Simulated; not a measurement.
# Polarisability and absorbance of two-dimensional TePdS (model structure), part 2 of 2

Wanted: the polarisability per area and the absorbance of a TePdS (model structure) sheet. The structure is a model built here, which may or may not match a known phase.

DFT, PBE, plane-wave PAW, default files, scalar-relativistic, independent-particle optical response without local fields.

So far. Step 3 (Ground state and bands): There is a gap, 0.43 eV on the path, so no carriers' term is needed.

## Step 4: Spectrum

With the density converged, the vertical transitions are summed over the zone.

This step: DFT, PBE, plane-wave PAW, default files, scalar-relativistic, independent-particle optical response without local fields.

File input.yaml:

```yaml
crystal:
  lattice:
    - [3.7992332401, 0.0, 0.0]
    - [-1.8996166201, 3.2902325009, 0.0]
    - [0.0, 0.0, 28.949279858]
  atoms:
    - { symbol: Te, position: [0.6666666667, 0.3333333333, 0.3684928158] }
    - { symbol: Pd, position: [0.0, 0.0, 0.3184132526] }
    - { symbol: S, position: [0.3333333333, 0.6666666667, 0.27798767] }
  periodic: [true, true, false]
kpoints:
  mp_grid: { grid: [8, 8, 1] }
scf:
  occupations: { method: fixed }
hamiltonian:
  xc: pbe
  pseudopotentials: { kind: paw }
output:
  optics:
    e_range: [0, 10]
    de: 0.05
    sigma: 0.1
    nscf_kmesh: { grid: [15, 15, 1] }
    bands: { spectra_wanted_up_to: 10 }
```

Launch:

```console
dft run input.yaml --threads 4 --pin off --max-ram 8192MiB --backend cpu --events-out ev --progress --plain --runs-dir out
```

Numbers of over 12 decimals in the logs are rounded to 6 here.

Log:

```text
[...]
Crystal: 3 atoms, lattice volume = 361.876 Å³
Basis set: ecut = 420 eV, 7093 PW (Γ)
Bands: 24, of which v1, the nominal top of the filled ones, is band 20 counted from 1 (19 counted from 0)
Symmetry: 6 space group operations
[...]
k-points: 10 of 64 (time reversal used)
[...]
SCF iter   1: F=—  HF=-14855.311282 eV  |F-HF|=—  |Δ(HF+E_count)|=         —  Δρ=1.72e-3  dr2=1.33e-2  ethr=1.77e-3  ⟨swp⟩=7.5  Hψ=1327  notcnv=0  defer=20
[...]
SCF iter  15: F=-14855.311607 eV  HF=-14855.311607 eV  |F-HF|=1.09e-11  |Δ(HF+E_count)|=  1.27e-11  Δρ=1.96e-8  dr2=9.72e-12  ethr=1.00e-12  ⟨swp⟩=2.0  Hψ=557  notcnv=0
SCF 1 converged in 15 iterations: F = -14855.311607 eV  dr2 = 9.72e-12
[...]
output.optics: what the bands over the 51 summed would add to eps1, eps2 and the energy-loss function is held between a lower and an upper bound (9 Lanczos steps). eps1, eps2 and their loss function (loss_summed_bands) are given on every row as the summed bands alone make them. Along an axis, on a row where the two bounds hold the loss function to about 1 % of the greater of itself and 0.5 % of |1/eps|, its cell (loss_completed) is given, with the completed eps1 and eps2 that it is formed of (a cell that is left empty reads nan in the table and null in the record). The two bounds hold it so along every axis on all 201 rows up to 10.000 eV. [rest of the remark cut]
SCF converged after 15 iterations
Free energy (F): -14855.311607 eV
[...]
Internal energy: -14855.311607 eV  (E = F + TS)
E sigma→0 (E₀):  -14855.311607 eV
Fermi energy:    -5.425290 eV
[...]
--- Band table (eV; the first three rows and the last of 10) ---
  k-point 0: bands = [... 16 lower, -7.1553, -5.9017, -5.4253, -5.4253, -3.2185, -3.2185, -1.4093, -0.3945]
  k-point 1: bands = [... 16 lower, -7.2702, -6.0442, -5.5962, -5.5588, -4.0645, -3.3987, -1.1358, -0.0633]
  k-point 2: bands = [... 16 lower, -7.6797, -6.6542, -6.0593, -5.7266, -4.7910, -3.5802, -0.5341, 0.1271]
  k-point 9: bands = [... 16 lower, -8.4206, -7.6476, -7.1268, -6.6993, -4.9012, -3.9049, 0.2254, 1.5515]
```

Run time: 21 s. Hardware: 4 threads of Intel Xeon 6975P-C (Granite Rapids), shared host; peak memory 1.4 GiB; 81 s of CPU time.

Read-outs, printed or worked out from the files:

- static polarisability along x: 16.07 Å
- onset (0.5 % absorbance, or the direct gap if higher): 0.8221 eV
- strongest absorbance peak: 1.188 eV
- peak absorbance: 15.51 %
- least direct gap on the mesh: 0.8221 eV
- bands summed: 51
- spectra valid up to: 14.76 eV
- program's estimate of the k-sum error in Im epsilon: 0.16 %
- electrons in the f-sum: 17.34

The absorbance of the free sheet, E ∥ x or y has structure finer than the step of the table below, so its rows give means over 0.5 eV, whole bins alone (the curve runs from 0 to 10 eV). Peaks (eV: height): 1.20: 15.5, 2.20: 13.9, 4.20: 6.47, 6.30: 11.9, 7.35: 12.4, 9.25: 8.90.

The absorbance of the free sheet, E ∥ x or y by photon energy; means over each step:

```tsv
photon energy (eV)	absorbance of the free sheet, E ∥ x or y (%)
0.5	0.389
1.0	12.5
1.5	13.0
2.0	10.7
2.5	12.6
3.0	8.01
3.5	5.40
4.0	5.36
4.5	4.46
5.0	4.23
5.5	4.78
6.0	7.71
6.5	10.2
7.0	9.27
7.5	10.2
8.0	6.77
8.5	6.65
9.0	8.01
9.5	8.56
```

The Im polarisability per area, E ∥ x or y has structure finer than the step of the table below, so its rows give means over 0.25 eV, whole bins alone (the curve runs from 0 to 10 eV). Peaks (eV: height): 1.150: 24.9, 2.200: 11.6.

Table of Im polarisability per area, E ∥ x or y by photon energy; means over each step:

photon energy (eV), Im polarisability per area, E ∥ x or y (Å) and a bar:
```
     0.25        0.0 
     0.50        0.1 
     0.75       10.5 #############
     1.00       23.9 ##############################
     1.25       22.2 ############################
     1.50       16.1 ####################
     1.75       10.9 ##############
     2.00        8.4 ##########
     2.25       10.4 #############
     2.50        9.2 ############
     2.75        7.3 #########
     3.00        4.3 #####
     3.25        3.5 ####
     3.50        2.4 ###
     3.75        2.2 ###
     4.00        2.2 ###
     4.25        2.3 ###
     4.50        1.4 ##
     4.75        1.6 ##
     5.00        1.3 ##
     5.25        1.4 ##
     5.50        1.3 ##
     5.75        1.9 ##
     6.00        2.0 ##
     6.25        3.1 ####
     6.50        2.7 ###
     6.75        2.3 ###
     7.00        2.3 ###
     7.25        2.6 ###
     7.50        2.5 ###
     7.75        1.7 ##
     8.00        1.4 ##
     8.25        1.3 ##
     8.50        1.2 ##
     8.75        1.5 ##
     9.00        1.5 ##
     9.25        1.6 ##
     9.50        1.5 ##
     9.75        1.4 ##
```

Re polarisability per area, E ∥ x or y against photon energy:

```tsv
photon energy (eV)	Re polarisability per area, E ∥ x or y (Å)
0.0	16.1
0.5	19.8
1.0	15.0
1.5	-2.10
2.0	0.279
2.5	-2.06
3.0	-3.75
3.5	-2.01
4.0	-0.829
4.5	-0.628
5.0	0.0576
5.5	0.729
6.0	1.02
6.5	-0.360
7.0	-0.290
7.5	-1.25
8.0	-0.712
8.5	-0.196
9.0	-0.157
9.5	-0.340
10.0	-0.171
```

## Step 5: Static response with local fields

Perturbation theory gives the static response with local fields and the functional's kernel, and it needs no empty bands.

This step: DFT, PBE, plane-wave PAW, default files, scalar-relativistic, static field response by perturbation theory with local fields.

Edit input.yaml of step 4 so:

```diff
@@ -17,8 +17,2 @@
   pseudopotentials: { kind: paw }
-output:
-  optics:
-    e_range: [0, 10]
-    de: 0.05
-    sigma: 0.1
-    nscf_kmesh: { grid: [15, 15, 1] }
-    bands: { spectra_wanted_up_to: 10 }
+dielectric: {}
```

Log:

```text
[...]
Crystal: 3 atoms, lattice volume = 361.876 Å³
Basis set: ecut = 420 eV, 7093 PW (Γ), exchange–correlation on 54×54×400 points (8 copies of the dense FFT grid, shifted against one another)
Bands: 24, of which v1, the nominal top of the filled ones, is band 20 counted from 1 (19 counted from 0)
Symmetry: 6 space group operations
k-points: 21 of 64 (irreducible under 2 space group operations, time reversal used)
[...]
SCF iter   1: F=—  HF=-14855.311356 eV  |F-HF|=—  |Δ(HF+E_count)|=         —  Δρ=1.72e-3  dr2=1.32e-2  ethr=1.77e-3  ⟨swp⟩=7.4  Hψ=2889  notcnv=0  defer=42
[...]
SCF iter  12: F=-14855.311560 eV  HF=-14855.311560 eV  |F-HF|=3.64e-12  |Δ(HF+E_count)|=  4.44e-10  Δρ=8.36e-8  dr2=2.83e-11  ethr=1.00e-12  ⟨swp⟩=20.7  Hψ=3299  notcnv=0
SCF 1 converged in 12 iterations: F = -14855.311560 eV  dr2 = 2.83e-11
[...]
DFPT response loops at Γ: preconditioner auto → none (the input reference at scf.mixing.eps_inf says where Resta's filter doesn't serve); β = 0.50; Broyden in place of MSR1
── the response to a field inside a basis, on 14×14×1 k-points: an SCF that follows is theirs, and a resumed run solves both again ──
Bands: 21, of which v1, the nominal top of the filled ones, is band 20 counted from 1 (19 counted from 0)
k-points: 56 of 196 (irreducible under 2 space group operations, time reversal used)
[...]
Eigensolver: Dense (56 Hₖ)
SCF iter   1: F=—  HF=-14855.300214 eV  |F-HF|=—  |Δ(HF+E_count)|=         —  Δρ=1.43e-4  dr2=7.20e-5  ethr=1.00e-1
[...]
SCF iter   6: F=-14855.300203 eV  HF=-14855.300203 eV  |F-HF|=2.05e-8  |Δ(HF+E_count)|=   1.05e-7  Δρ=5.32e-6  dr2=2.98e-8  ethr=7.15e-10
SCF 1 converged in 6 iterations: F = -14855.300203 eV  dr2 = 2.98e-8
[...]
SCF converged after 12 iterations
Free energy (F): -14855.311560 eV
[...]
Internal energy: -14855.311560 eV  (E = F + TS)
E sigma→0 (E₀):  -14855.311560 eV
Fermi energy:    -5.425361 eV
[...]
--- Band table (eV; the first three rows and the last of 21) ---
  k-point 0: bands = [... 16 lower, -7.1553, -5.9017, -5.4254, -5.4254, -3.2185, -3.2185, -1.4122, -0.3742]
  k-point 1: bands = [... 16 lower, -7.2703, -6.0443, -5.5963, -5.5589, -4.0645, -3.3988, -1.1388, -0.0314]
  k-point 2: bands = [... 16 lower, -7.6798, -6.6543, -6.0594, -5.7267, -4.7911, -3.5802, -0.5371, 0.1276]
  k-point 20: bands = [... 16 lower, -8.1217, -7.4603, -7.3056, -6.2489, -4.8524, -3.9492, 0.2068, 1.2827]
--- Dielectric response (ions clamped): 3 representative field directions + reference, inside a basis on a mesh of 196 k-points (Σ response iterations 21) ---
  ε∞ (high-frequency dielectric tensor):
        7.401002    -0.000000     0.000000
       -0.000000     7.401002     0.000000
        0.000000     0.000000     1.173392
  α∞ (the layer's polarisability for a field applied outside it; Å, Gaussian; ε∞ is over the cell's 28.949 Å):
       14.746055    -0.000000     0.000000
       -0.000000    14.746055     0.000000
        0.000000     0.000000     0.399445
  Born effective charges Z* (e; rows j = field, columns β = displacement):
    site 0:
        -0.24363    0.00000   -0.00000
        -0.00000   -0.24363    0.00000
         0.00000    0.00000    0.02126
    site 1:
         2.91015   -0.00000    0.00000
        -0.00000    2.91015   -0.00000
         0.00000   -0.00000   -0.00984
    site 2:
        -2.66651    0.00000   -0.00000
         0.00000   -2.66651   -0.00000
        -0.00000    0.00000   -0.01143
  Z* charge neutrality: 1.322e-3 e pre-enforcement
  solved inside a basis spanned on kpoints, on 14×14×1 k-points, its susceptibility summed on 18×18×1: ε∞ is read to err by 4.1e-2, Z* by 3.1e-2 e (field_mesh: kpoints solves on kpoints); Z* is corrected for what the basis lacks
```

Wall time 35 s (4 threads); peak memory 1.5 GiB; 2.2 min of CPU time.

This step gave:

```
static polarisability along x : 14.75 Å
```

Polarisability per area with local fields (Å):

```
14.75  0.00  0.00
 0.00 14.75  0.00
 0.00  0.00  0.40
```

Diagonal elements. Born, by row:

```tsv
atom	Z*xx (e)	Z*yy (e)	Z*zz (e)
Te1	-0.244	-0.244	0.021
Pd2	2.91	2.91	-0.01
S3	-2.667	-2.667	-0.011
```

The principal values of the polarisability per area with local fields are 0.40, 14.75 and 14.75 Å.

## Step 6: Outcome

| Quantity | Value |
| --- | --- |
| gap on the path | 0.434 eV |
| least direct gap on the path | 0.800 eV |
| static polarisability along x | 16.1 Å |
| onset (0.5 % absorbance, or the direct gap if higher) | 0.822 eV |
| strongest absorbance peak | 1.19 eV |
| peak absorbance | 15.5 % |
| static polarisability along x (static response with local fields) | 14.7 Å |

What this shows: At this level (PBE, independent particles) the TePdS sheet has a static in-plane polarisability of 16.07 Å (14.75 Å with local fields) and absorbs 13.6 % of green light at normal incidence. The gap is indirect (0.43 eV), so absorption without phonons can begin only at the direct gap of 0.80 eV. Lines 0.1 eV wide carry a tail of absorption under the direct gap, past the threshold already at 0.66 eV. In the base run the highest peak of the absorbance is 15.5 % of normally incident light, at 1.19 eV (E ∥ x, up to 10 eV). With local fields and the functional's kernel the static response is 14.7 against 16.1 for independent particles (-8 %). In the base spectrum excitons and phonon-assisted transitions are missing, and so are local fields; PBE gaps are as a rule too small, which pulls the onset down and the polarisability up. In the base run ε includes the program's bounded estimate of what the bands above those summed add. Spin-orbit coupling is left out although heavy atoms are present. In the base run the cell is 28.9 Å high, and the in-plane polarisability is (ε − 1) times that height over 4π; a run in another cell uses its own height.

[Logs are printed without paths, hosts, clocks, repeated set-up lines and the standing remarks that a program may print on its own settings, such as how far it seeks lower states.]

[Hosts, paths, dates, database ids (printed as entryN), source tags and the programs' standing remarks are cut or masked in the printed files.]
